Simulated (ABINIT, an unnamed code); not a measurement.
# CaO (P6_3/mmc): G0W0 with ABINIT, start to end

How does a plane-wave GW calculation on CaO (P6_3/mmc) run from the first input to the gap?

Main program and level: ABINIT 10.8.3; LDA and many-body steps on it, plane waves.

Report form: the programs' logs are mostly left out.

### 1. Set-up

Symmetry: P6_3/mmc, No. 194, hexagonal system. The conventional cell has a = 3.992 Å, b = 3.992 Å, c = 4.785 Å, α = 90.00°, β = 90.00°, γ = 120.00°. Ca has 5 O at 2.30 to 2.39 Å nearest. Nearest to O lie 5 Ca at 2.30 to 2.39 Å. Farther neighbours and most contacts between anions are not listed.

As a file:

```cif
data_structure
_symmetry_space_group_name_H-M 'P6_3/mmc'
_symmetry_Int_Tables_number 194
_cell_length_a 3.9920
_cell_length_b 3.9920
_cell_length_c 4.7848
_cell_angle_alpha 90.000
_cell_angle_beta 90.000
_cell_angle_gamma 120.000
_cell_volume 66.03
loop_
_atom_site_label
_atom_site_type_symbol
_atom_site_symmetry_multiplicity
_atom_site_Wyckoff_symbol
_atom_site_fract_x
_atom_site_fract_y
_atom_site_fract_z
_atom_site_occupancy
Ca1 Ca 2 d 0.33333 0.66667 0.75000 1
O1 O 2 c 0.33333 0.66667 0.25000 1
```

The cell and positions are those that the Materials Project relaxed with its own functionals (PBE, PBE+U or r2SCAN), kept fixed. This is not the form that CaO usually takes at ambient conditions.

### 2. Ground state

This step: ABINIT 10.8.3; DFT, LDA, plane waves, norm-conserving pseudopotentials.

The ground-state density comes first.

File run.abi:

```
acell 3*1.0 Angstrom
rprim 
  3.991975824494 -0.000000000024 0.000000000000
  -1.995987912227 3.457152475317 0.000000000000
  0.000000000000 0.000000000000 4.784840010000
ntypat 2
znucl 20 8
natom 4
typat 1 1 2 2
xred 
  0.333333333333 0.666666666667 0.750000000000
  0.666666666667 0.333333333333 0.250000000000
  0.333333333333 0.666666666667 0.250000000000
  0.666666666667 0.333333333333 0.750000000000
pp_dirpath "pseudos"
pseudos "Ca.upf, O.upf"
ecut 36
ngkpt 6 6 4
nshiftk 1
shiftk 0 0 0
kptopt 1
chksymbreak 0
nband 22
occopt 1
tolvrs 1e-10
nstep 60
prtwf 0
optforces 0
optstress 0
indata_prefix "in"
outdata_prefix "out"
tmpdata_prefix "tmp"
```

Started as:

```bash
OMP_NUM_THREADS=1 mpirun -n 4 abinit run.abi > log
```

The job ended after 29 s (4 MPI ranks of Arm Neoverse V2, shared host; peak memory 0.34 GiB).

Numbers from this step:

- total energy: -3010.8676 eV
- gap: 3.023 eV
- k of the valence top: 0, 0, 0
- k of the conduction bottom: 0, 0, 0
- least direct gap: 3.023 eV

The gap is direct, at Γ.

### 3. Empty states on the mesh, 3×3×2 mesh, 131 bands

The sums over transitions need many empty states on a uniform mesh; this step solves for them.

run.abi, as its differences from that of step 2:

```diff
@@ -17,3 +17,3 @@
 ecut 36
-ngkpt 6 6 4
+ngkpt 3 3 2
 nshiftk 1
@@ -22,9 +22,10 @@
 chksymbreak 0
-nband 22
+irdden 1
+istwfk *1
+nband 131
+prtvol 0
+optdriver 6
+gwr_task "HDIAGO"
+paral_kgb 0
 occopt 1
-tolvrs 1e-10
-nstep 60
-prtwf 0
-optforces 0
-optstress 0
 indata_prefix "in"
```

Wall time 2.3 min (4 MPI ranks); peak memory 4.8 GiB.

Numbers from this step:

```yaml
gap: 3.023 eV
k_of_the_valence_top: 0, 0, 0
k_of_the_conduction_bottom: 0, 0, 0
least_direct_gap: 3.023 eV
k_points_computed: 6
lowest_point_of_the_top_converged_band_above_the_valence_top: 69.7005 eV
```

On this mesh the gap is 3.023 eV.

### 4. Screening, 3×3×2 mesh, 123 bands, screening to 176.9 eV

The RPA dielectric matrix is built and inverted for each q.

This step: RPA screening on LDA, plane waves, norm-conserving pseudopotentials.

run.abi, as its differences from that of step 3:

```diff
@@ -22,10 +22,11 @@
 chksymbreak 0
-irdden 1
 istwfk *1
-nband 131
-prtvol 0
-optdriver 6
-gwr_task "HDIAGO"
-paral_kgb 0
 occopt 1
+irdwfk 1
+optdriver 3
+nband 123
+ecuteps 6.5
+inclvkb 2
+awtr 1
+symchi 1
 indata_prefix "in"
```

It took 22 s on 4 MPI ranks; peak memory 0.79 GiB; 88 s of CPU time.

Numbers from this step:

| Property | Result |
| --- | --- |
| ε∞ with local fields, on this mesh, along the program's q direction | 3.453 |
| the same without local fields | 3.856 |
| plasma frequency | 25.85 eV |
| plane waves in the screening matrix | 365 |

Local fields lower ε∞ by 10 %. On a Γ-centred mesh this coarse the value itself is usually too large, while a short band sum pulls it down.

### 5. Self-energy, 3×3×2 mesh, 123 bands, screening to 176.9 eV

The self-energy is evaluated for the states that the input lists, and the levels follow from it, in one-shot runs by the linearised quasiparticle equation.

This step: G0W0 on LDA, plane waves, norm-conserving pseudopotentials.

run.abi, as its differences from that of step 4:

```diff
@@ -25,8 +25,15 @@
 irdwfk 1
-optdriver 3
+optdriver 4
 nband 123
+gwcalctyp 0
+ecutsigx 36
+symsigma 1
+nkptgw 1
+kptgw 
+  0.0000000000 0.0000000000 0.0000000000
+bdgw 
+  15 19
 ecuteps 6.5
-inclvkb 2
-awtr 1
-symchi 1
+irdscr 1
+ppmodel 1
 indata_prefix "in"
```

Elapsed: 7 s, on 4 MPI ranks; peak memory 0.78 GiB; 28 s of CPU time.

Numbers from this step:

| Property | Result |
| --- | --- |
| G0W0 gap on the points computed | 4.61 eV |
| starting gap on the mesh | 3.023 eV |
| k of the valence top | 0, 0, 0 |
| k of the conduction bottom | 0, 0, 0 |
| Z at the valence top | 0.775 |
| Z at the conduction bottom | 0.851 |
| least direct G0W0 gap on the computed points | 4.61 eV |

The gap on the mesh goes from 3.02 eV to 4.61 eV, a correction of +1.59 eV.

Limits: finite bands, cutoff and mesh; coarse k mesh. v1 is the top filled band, c1 the lowest empty one. Levels before and after the correction, in eV, zero at the valence-band top of each column:

|  | conduction bottom | valence top |
| --- | --- | --- |
| Kohn-Sham | 3.02 | 0.00 |
| G0W0 | 4.61 | 0.00 |

|  | level | energy (eV) |
| --- | --- | --- |
| Kohn-Sham | Γ v2 | -1.102 |
| Kohn-Sham | Γ v1 | 0.000 |
| Kohn-Sham | Γ c1 | 3.023 |
| Kohn-Sham | Γ c2-c3 | 6.024 |
| G0W0 | Γ v2 | -1.384 |
| G0W0 | Γ v1 | 0.000 |
| G0W0 | Γ c1 | 4.610 |
| G0W0 | Γ c2-c3 | 9.148 |

### 6. Where the time went

Times are wall times on 4 MPI ranks of Arm Neoverse V2, shared host, good to a factor of about two.

| step | time | share | memory (GiB) |
| --- | --- | --- | --- |
| ground state | 29 s | 15 % | 0.34 |
| empty states on the mesh | 2.3 min | 70 % | 4.8 |
| screening | 22 s | 11 % | 0.79 |
| self-energy | 7 s | 4 % | 0.78 |

### 7. What came out

| Item | Value |
| --- | --- |
| LDA gap | 3.02 eV, direct |
| G0W0 gap on the mesh | 4.61 eV |
| GW settings | 3×3×2 mesh, 123 bands, screening to 176.9 eV, Godby-Needs plasmon pole |
| known limits | not at the basis limit; coarse k mesh |

What this shows: G0W0 moves the gap on the mesh from 3.02 eV to 4.61 eV (+1.59 eV), with Z of 0.78 and 0.85 at the edges. Local fields lower the RPA ε∞ on this mesh from 3.86 to 3.45; a Γ-centred mesh this coarse tends to raise both, most where the direct gap is narrow, while a short band sum lowers them. Only 1 of the mesh's irreducible points was corrected, so a valley elsewhere could overtake. The dearest step here is «empty states on the mesh». Bands and cutoff are finite, so the gap is not at the basis limit. The miss can reach some tenths of an eV and take either sign; the mesh is an error of its own. In the G0W0 run levels were corrected at 1 k point alone, so a gap called «on the mesh» is the least over those, and an edge elsewhere would be missed. The 3×3×2 mesh is coarse for this cell, which bears on the long-range parts of exchange and screening.

[Paths, hosts, dates, memory and timing lines, banners, echoed tables and standing remarks are left out of the program output.]

[Logs are printed without paths, hosts, clocks, repeated set-up lines and the standing remarks that a program may print on its own settings, such as how far it seeks lower states.]

[Runs of the session that timed out or met a known fault of the program may be left out.]

[Hosts, paths, dates, database ids (printed as entryN), source tags and the programs' standing remarks are cut or masked in the printed files.]

[G0W0 gaps are taken among the corrected bands and points alone; a level outside them can change the order at an edge.]

[Where the unnamed code stands beside ABINIT at settings called matched, ABINIT's density can come from a denser mesh and the files from another edition; pairs whose starting gaps differed by over 0.03 eV were left out, so agreement reads better than it is.]
